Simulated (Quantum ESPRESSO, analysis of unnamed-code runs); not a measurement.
# LiBr (Fm-3m):V_Br, the line between charges +1/0 (Quantum ESPRESSO)

How strongly does a change of charge (+1/0) at V_Br couple to the lattice of LiBr (Fm-3m)? Model: a cell of 32 host atoms with 1 Br taken out.

Method: Quantum ESPRESSO plane-wave DFT, PBE, GBRV 1.5 PBE potentials; two charge states of a defect supercell and the line between their minima, in Quantum ESPRESSO 7.5.

### 1. The structure

The cell holds 31 atoms: 16 Li and 15 Br. Its edges and angles: a = 9.543 Å, b = 9.543 Å, c = 9.543 Å, α = 109.5°, β = 109.5°, γ = 109.5°. It derives from LiBr. Nearest the centre at fractional (0.500, 0.500, 0.500): Li12 at 2.74 Å, Li15 at 2.76 Å, Li16 at 2.76 Å, Li6 at 2.76 Å, Li10 at 2.76 Å, Li7 at 2.77 Å, Br27 at 3.88 Å, Br24 at 3.88 Å. The cell carries charge +1.

The host's cell was relaxed beforehand at this level; the supercell's shortest repeat is 9.5 Å, and it is sampled at the zone centre.

### 2. Relaxation at charge +1

Each charge is relaxed from slightly displaced atoms, without symmetry and at a held total moment; a net charge is offset by a uniform background.

Contents of pw.in:

```
&CONTROL
  calculation = 'relax'
  prefix = 'pwscf'
  outdir = './tmp'
  pseudo_dir = './pseudo'
  tprnfor = .true.
  disk_io = 'low'
  nstep = 90
  forc_conv_thr = 0.00047
  etot_conv_thr = 0.0001
/
&SYSTEM
  ibrav = 0
  nat = 31
  ntyp = 2
  ecutwfc = 45
  ecutrho = 360
  nbnd = 84
  occupations = 'smearing'
  smearing = 'fd'
  degauss = 0.00073499
  tot_charge = 1
  nosym = .true.
/
&ELECTRONS
  conv_thr = 3d-08
  electron_maxstep = 100
  mixing_beta = 0.5
/
&IONS
  ion_dynamics = 'bfgs'
/
ATOMIC_SPECIES
Li     6.9400 li_pbe_v1.4.uspp.F.UPF
Br    79.9040 br_pbe_v1.4.uspp.F.UPF
CELL_PARAMETERS angstrom
  -5.5094140363    5.5094140363    5.5094140363
   5.5094140363   -5.5094140363    5.5094140363
   5.5094140363    5.5094140363   -5.5094140363
ATOMIC_POSITIONS crystal
Li     0.0000334986   -0.0003715110    0.0004083588
Li    -0.0019688809    0.2474376970    0.7481686855
Li     0.0011543996    0.4994118300    0.5019063173
Li     0.0011526576    0.7496411761    0.2498221687
Li     0.2486935273    0.0001036804    0.7488768491
Li     0.2475471571    0.2503235654    0.4991166329
Li     0.2457373787    0.4949046880    0.2456563977
Li     0.2486438910    0.7500492428   -0.0020454139
Li     0.4963194489   -0.0032126946    0.4999589160
Li     0.5000882236    0.2494209222    0.2492006493
Li     0.4980175673    0.4965849524   -0.0027333520
Li     0.5003449059    0.7477996227    0.7503431327
Li     0.7504094666   -0.0008387309    0.2511596535
Li     0.7502372021    0.2499347660   -0.0000016850
Li     0.7519534251    0.5001820987    0.7484359740
Li     0.7513323604    0.7480563396    0.4990637453
Br     0.0037608486    0.0001644313    0.5018499419
Br     0.0008864906    0.2491524516    0.2484688399
Br     0.0008390996    0.4996524593    0.0006726597
Br     0.0010384866    0.7499885450    0.7528665982
Br     0.2495425478    0.0004497852    0.2496458303
Br     0.2489443103    0.2481167818   -0.0024047423
Br     0.2497572712    0.4994217662    0.7527824908
Br     0.2481683401    0.7462059548    0.4997988820
Br     0.5015787451    0.0010806663   -0.0007629534
Br     0.4990528176    0.2504367452    0.7504930522
Br     0.5014913171    0.7490767344    0.2517333976
Br     0.7503155761   -0.0005778076    0.7500665797
Br     0.7484677291    0.2497157515    0.4982148491
Br     0.7524765106    0.5002852036    0.2509836072
Br     0.7504472047    0.7495044666    0.0008770044
K_POINTS gamma
```

Started as:

```sh
OMP_NUM_THREADS=1 mpirun -n 4 pw.x -in pw.in > pw.out
```

Log:

```text
[shortened: banners, details of potentials and solvers, and blank lines are left out]
     gamma-point specific algorithms are used
     bravais-lattice index     =            0
     lattice parameter (alat)  =      18.0329  a.u.
     unit-cell volume          =    4514.1172 (a.u.)^3
     number of atoms/cell      =           31
     number of atomic types    =            2
     number of electrons       =       152.00
     number of Kohn-Sham states=           84
     kinetic-energy cutoff     =      45.0000  Ry
     charge density cutoff     =     360.0000  Ry
     scf convergence threshold =      3.0E-08
     mixing beta               =       0.5000
     number of iterations used =            8  plain     mixing
     energy convergence thresh.=      1.0E-04
     force convergence thresh. =      4.7E-04
     Exchange-correlation=  SLA  PW   PBX  PBC
                           (   1   4   3   4   0   0   0)
     nstep                     =           90
     crystal axes: (cart. coord. in units of alat)
               a(1) = (  -0.577350   0.577350   0.577350 )
               a(2) = (   0.577350  -0.577350   0.577350 )
               a(3) = (   0.577350   0.577350  -0.577350 )
     PseudoPot. # 1 for Li read from file:
     li_pbe_v1.4.uspp.F.UPF
     Pseudo is Ultrasoft, Zval =  3.0
     PseudoPot. # 2 for Br read from file:
     br_pbe_v1.4.uspp.F.UPF
     Pseudo is Ultrasoft + core correction, Zval =  7.0
[...]
atomic species   valence    mass     pseudopotential
     Li                3.00     6.94000     Li( 1.00)
     Br                7.00    79.90400     Br( 1.00)
     No symmetry found
     site n.     atom                  positions (alat units)
         1        Li     tau(   1) = (   0.0000019   0.0004696  -0.0004309  )
         2        Li     tau(   2) = (   0.5759503   0.2879604  -0.2902339  )
         3        Li     tau(   3) = (   0.5774448   0.0021067  -0.0007737  )
         4        Li     tau(   4) = (   0.5763749  -0.2879052   0.2892361  )
[...]
number of k points=     1  Fermi-Dirac smearing, width (Ry)=  0.0007
                       cart. coord. in units 2pi/alat
        k(    1) = (   0.0000000   0.0000000   0.0000000), wk =   2.0000000
     Dense  grid:   260182 G-vectors     FFT dimensions: ( 120, 120, 120)
     Smooth grid:    92221 G-vectors     FFT dimensions: (  80,  80,  80)
     starting charge     145.7878, renormalised to     152.0000
     Self-consistent Calculation
     iteration #  1     ecut=    45.00 Ry     beta= 0.50
     total energy              =    -937.95646748 Ry
     estimated scf accuracy    <       0.25286313 Ry
     iteration #  2     ecut=    45.00 Ry     beta= 0.50
     total energy              =    -937.93577493 Ry
     estimated scf accuracy    <       0.05061132 Ry
     iteration #  3     ecut=    45.00 Ry     beta= 0.50
     total energy              =    -937.94527462 Ry
     estimated scf accuracy    <       0.00060884 Ry
[...]
estimated scf accuracy    <       0.00002774 Ry
     iteration #  6     ecut=    45.00 Ry     beta= 0.50
     total energy              =    -937.94614544 Ry
     estimated scf accuracy    <       0.00000233 Ry
     iteration #  7     ecut=    45.00 Ry     beta= 0.50
     total energy              =    -937.94614660 Ry
     estimated scf accuracy    <       0.00000062 Ry
     iteration #  8     ecut=    45.00 Ry     beta= 0.50
     End of self-consistent calculation
          k = 0.0000 0.0000 0.0000 ( 11608 PWs)   bands (ev):
   -43.0874 -43.0820 -43.0735 -43.0709 -43.0657 -43.0286 -42.6191 -42.6184
   -42.6033 -42.5968 -42.5965 -42.5810 -42.5742 -42.5736 -42.5732 -42.5715
   -11.6682 -11.2962 -11.2825 -11.2759 -11.2683 -11.2634 -11.2560 -11.2508
   -11.2458 -11.2305 -11.1031 -11.0758 -11.0734 -11.0720 -10.9664  -1.0632
[...]
the Fermi energy is     4.9751 ev
!    total energy              =    -937.94614675 Ry
     estimated scf accuracy    <       0.00000002 Ry
     smearing contrib. (-TS)   =      -0.00000000 Ry
     internal energy E=F+TS    =    -937.94614675 Ry
     The total energy is F=E-TS. E is the sum of the following terms:
     one-electron contribution =    -166.70230762 Ry
     hartree contribution      =     115.63097675 Ry
     xc contribution           =    -446.97178205 Ry
     ewald contribution        =    -439.90303384 Ry
     convergence has been achieved in   8 iterations
     Forces acting on atoms (cartesian axes, Ry/au):
     atom    1 type  1   force =    -0.00004820   -0.00020272   -0.00022407
     atom    2 type  1   force =     0.00037893    0.00029210   -0.00010373
     atom    3 type  1   force =    -0.00014408   -0.00065720    0.00002265
     atom    4 type  1   force =    -0.00018753   -0.00009599   -0.00032399
[...]
Total force =     0.077155     Total SCF correction =     0.000298
     BFGS Geometry Optimization
     Energy error            =      6.0E-03 Ry
     Gradient error          =      2.5E-02 Ry/Bohr
     number of scf cycles    =   1
     number of bfgs steps    =   0
     energy             new  =    -937.9461467488 Ry
     new trust radius        =       0.0252984688 bohr
     new conv_thr            =       0.0000000300 Ry
ATOMIC_POSITIONS (crystal)
Li               0.0000130024       -0.0003845864        0.0003963087
Li              -0.0019598343        0.2474509136        0.7482009116
Li               0.0011239254        0.4994059982        0.5018678360
Li               0.0011324884        0.7496166104        0.2498085527
[...]
Self-consistent Calculation
[...]
k = 0.0000 0.0000 0.0000 ( 11608 PWs)   bands (ev):
[...]
the Fermi energy is     2.1032 ev
!    total energy              =    -937.99228923 Ry
[...]
convergence has been achieved in   8 iterations
     Forces acting on atoms (cartesian axes, Ry/au):
[...]
Total force =     0.001526     Total SCF correction =     0.000028
[...]
number of scf cycles    =  12
     number of bfgs steps    =  11
     energy             old  =    -937.9920039056 Ry
     energy             new  =    -937.9922892252 Ry
     CASE: energy            _new < energy            _old
     new trust radius        =       0.0023954571 bohr
[...]
ATOMIC_POSITIONS (crystal)
[...]
Self-consistent Calculation
     iteration #  1     ecut=    45.00 Ry     beta= 0.50
     total energy              =    -937.99229581 Ry
     estimated scf accuracy    <       0.00000045 Ry
     iteration #  2     ecut=    45.00 Ry     beta= 0.50
     total energy              =    -937.99229591 Ry
     estimated scf accuracy    <       0.00000005 Ry
     iteration #  3     ecut=    45.00 Ry     beta= 0.50
     total energy              =    -937.99229592 Ry
     estimated scf accuracy    <          6.8E-09 Ry
     iteration #  4     ecut=    45.00 Ry     beta= 0.50
     total energy              =    -937.99229592 Ry
     estimated scf accuracy    <          2.9E-09 Ry
     iteration #  5     ecut=    45.00 Ry     beta= 0.50
     End of self-consistent calculation
          k = 0.0000 0.0000 0.0000 ( 11608 PWs)   bands (ev):
   -42.8379 -42.8357 -42.8354 -42.8347 -42.8344 -42.8334 -42.7513 -42.7492
   -42.7491 -42.7485 -42.7481 -42.7456 -42.5838 -42.5812 -42.5805 -42.5802
   -11.7915 -11.5869 -11.5841 -11.3322 -11.2690 -11.2686 -11.2681 -11.2458
   -11.2454 -11.2448 -11.2231 -11.2212 -11.2207 -11.0580 -11.0577  -1.1873
[...]
the Fermi energy is     2.1014 ev
!    total energy              =    -937.99229592 Ry
     estimated scf accuracy    <          5.9E-11 Ry
     smearing contrib. (-TS)   =       0.00000000 Ry
     internal energy E=F+TS    =    -937.99229592 Ry
     The total energy is F=E-TS. E is the sum of the following terms:
     one-electron contribution =    -170.37022323 Ry
     hartree contribution      =     117.18071468 Ry
     xc contribution           =    -447.06141361 Ry
     ewald contribution        =    -437.74137376 Ry
     convergence has been achieved in   5 iterations
     Forces acting on atoms (cartesian axes, Ry/au):
     atom    1 type  1   force =    -0.00002638    0.00004891    0.00005672
     atom    2 type  1   force =     0.00011027    0.00012634    0.00016890
     atom    3 type  1   force =    -0.00011282   -0.00015253    0.00006108
     atom    4 type  1   force =     0.00005160   -0.00001877   -0.00008591
[...]
Total force =     0.001194     Total SCF correction =     0.000006
     Energy error            =      6.7E-06 Ry
     Gradient error          =      4.4E-04 Ry/Bohr
     bfgs converged in  13 scf cycles and  12 bfgs steps
     (criteria: energy <  1.0E-04 Ry, force <  4.7E-04 Ry/Bohr)
     End of BFGS Geometry Optimization
     Final energy             =    -937.9922959185 Ry
Begin final coordinates
ATOMIC_POSITIONS (crystal)
Li              -0.0004879998       -0.0008711486        0.0000711828
Li              -0.0018795284        0.2478698624        0.7487319788
Li               0.0001193820        0.4990849219        0.5007741744
Li               0.0006436714        0.7492374262        0.2496983733
[...]
End final coordinates
   JOB DONE.
```

The job ended after 2.2 min (4 MPI ranks of Arm Neoverse V2, shared host; peak memory 1.3 GiB; 9 min of CPU time).

Relaxation path:

| step | energy less that of the first step (eV) |
| --- | --- |
| 0 | 0.0000 |
| 1 | -0.0782 |
| 2 | -0.1571 |
| 3 | -0.2614 |
| 4 | -0.3895 |
| 5 | -0.5231 |
| 6 | -0.6012 |
| 7 | -0.6039 |
| 8 | -0.6080 |
| 9 | -0.6151 |
| 10 | -0.6239 |
| 11 | -0.6278 |
| 12 | -0.6279 |

The atoms that moved most (Å):

| atom | dx | dy | dz | length |
| --- | --- | --- | --- | --- |
| Li12 | 0.255 | -0.005 | 0.006 | 0.255 |
| Li15 | 0.007 | 0.249 | -0.017 | 0.249 |
| Li10 | -0.247 | 0.002 | -0.001 | 0.247 |
| Li16 | 0.011 | -0.010 | 0.245 | 0.245 |
| Li6 | -0.008 | 0.015 | -0.241 | 0.242 |
| Li7 | 0.012 | -0.227 | 0.019 | 0.228 |
| Br23 | -0.058 | -0.013 | 0.058 | 0.083 |
| Br22 | 0.054 | 0.059 | 0.000 | 0.080 |

Final coordinates:

```
CELL_PARAMETERS angstrom
-5.50941 5.50941 5.50941
5.50941 -5.50941 5.50941
5.50941 5.50941 -5.50941
ATOMIC_POSITIONS crystal
Li 0.99951 0.99913 0.00007
Li 0.99812 0.24787 0.74873
Li 0.00012 0.49908 0.50077
Li 0.00064 0.74924 0.24970
Li 0.25023 0.99986 0.74956
Li 0.22701 0.22766 0.49973
Li 0.22679 0.49771 0.22613
Li 0.25008 0.75028 0.99978
Li 0.49801 0.99746 0.49971
Li 0.50025 0.22692 0.22698
Li 0.49950 0.49848 0.99941
Li 0.50045 0.77150 0.77298
Li 0.74914 0.99826 0.24999
Li 0.74970 0.24958 0.99935
Li 0.77300 0.49934 0.77169
Li 0.77263 0.77124 0.49915
Br 0.00023 0.99915 0.49993
Br 0.00872 0.25337 0.25418
Br 0.99971 0.49924 0.99971
Br 0.99186 0.74553 0.74611
Br 0.25436 0.00746 0.25407
Br 0.25427 0.25306 0.00786
Br 0.25385 0.49945 0.74640
Br 0.25422 0.74450 0.50006
Br 0.50039 0.99954 0.99972
Br 0.49994 0.25384 0.74532
Br 0.49989 0.74466 0.25427
Br 0.74606 0.99109 0.74583
Br 0.74581 0.25328 0.49964
Br 0.74623 0.49926 0.25408
Br 0.74573 0.74506 0.99172
```

Levels next to the filling edge at the end (bands from 1, the run's own zero):

| spin | band | energy (eV) | filled by count |
| --- | --- | --- | --- |
| both | 72 | 1.453 | yes |
| both | 73 | 1.453 | yes |
| both | 74 | 1.560 | yes |
| both | 75 | 1.562 | yes |
| both | 76 | 1.562 | yes |
| both | 77 | 6.006 | no |
| both | 78 | 7.490 | no |
| both | 79 | 7.992 | no |
| both | 80 | 7.993 | no |
| both | 81 | 8.160 | no |

First to last step the energy falls by 0.628 eV; the largest move, 0.25 Å, is that of Li12.

(Part 1 of 2 ends here.)

[Logs are printed without paths, hosts, clocks, repeated set-up lines and the standing remarks that a program may print on its own settings, such as how far it seeks lower states.]

[Hosts, paths, dates, database ids (printed as entryN), source tags and the programs' standing remarks are cut or masked in the printed files.]
